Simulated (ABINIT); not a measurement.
**HfS2 (P-3m1): refractive index against wavelength**

The refractive index of HfS2 (P-3m1) along x below the direct gap (1.94 eV on the mesh) is read from one computed spectrum, n = √(Re ε). x, y and z are the Cartesian axes of the input cell.

Cell: a, b, c = 3.640, 3.640, 6.056 Å (primitive vectors), 3 atoms.

Method: ABINIT 10.8.3, PBE, independent particles, k-mesh 12×12×6, Lorentzian half width 0.04 eV.

Launch of the response step: `optic optic.abi`. The run took 7.1 min, its band step included, on 4 threads of AMD EPYC (Zen 3) (shared host).

| wavelength (nm) | photon energy E (eV) | n |
| --- | --- | --- |
| 3000 | 0.413 | 3.2214 |
| 2000 | 0.620 | 3.2508 |
| 1550 | 0.800 | ? |
| 1310 | 0.946 | 3.3283 |
| 1064 | 1.165 | 3.4088 |

In the single-oscillator model n² − 1 = E₀E_d/(E₀² − E²), so 1/(n² − 1) = E₀/E_d − E²/(E₀E_d) is linear in E².

Working, on the rows shown:

| x = E² (eV²) | y = 1/(n² − 1) |
| --- | --- |
| 0.170801 | 0.106639 |
| 0.384302 | 0.104518 |
| 0.895757 | 0.0992302 |
| 1.35784 | 0.0941627 |

Means: x̄ = 0.70218, ȳ = 0.10114. Σ(x − x̄)(y − ȳ) = -0.00894, Σ(x − x̄)² = 0.8508. Slope = -0.00894 / 0.8508 = -0.01051; intercept = ȳ − slope · x̄ = 0.10852. Turned back into n, the line misses the rows shown by at most 0.0019.

Problem. Fill in the last column of the withheld row.

Solution. At x = 0.63984 the line gives y = 0.10179, that is 3.2900. The run gave 3.2881, so the interpolation is off by 0.0019, 1.0 % of the range in the table.

Refitted with all rows, the slope is -0.01052 and the intercept 0.10855. These give E₀ = √(intercept/−slope) = 3.21 eV and E_d = E₀/intercept = 29.6 eV; E₀ is 1.7 times the direct gap. The electronic limit at long wavelengths, without lattice vibrations, is n = √(1 + 1/intercept) = 3.196. Excitons are left out and so are local fields; PBE gaps are as a rule too small. The values come from a sum over the points of one k-mesh and carry its error, which grows as the direct gap shrinks. Spin-orbit coupling is left out.
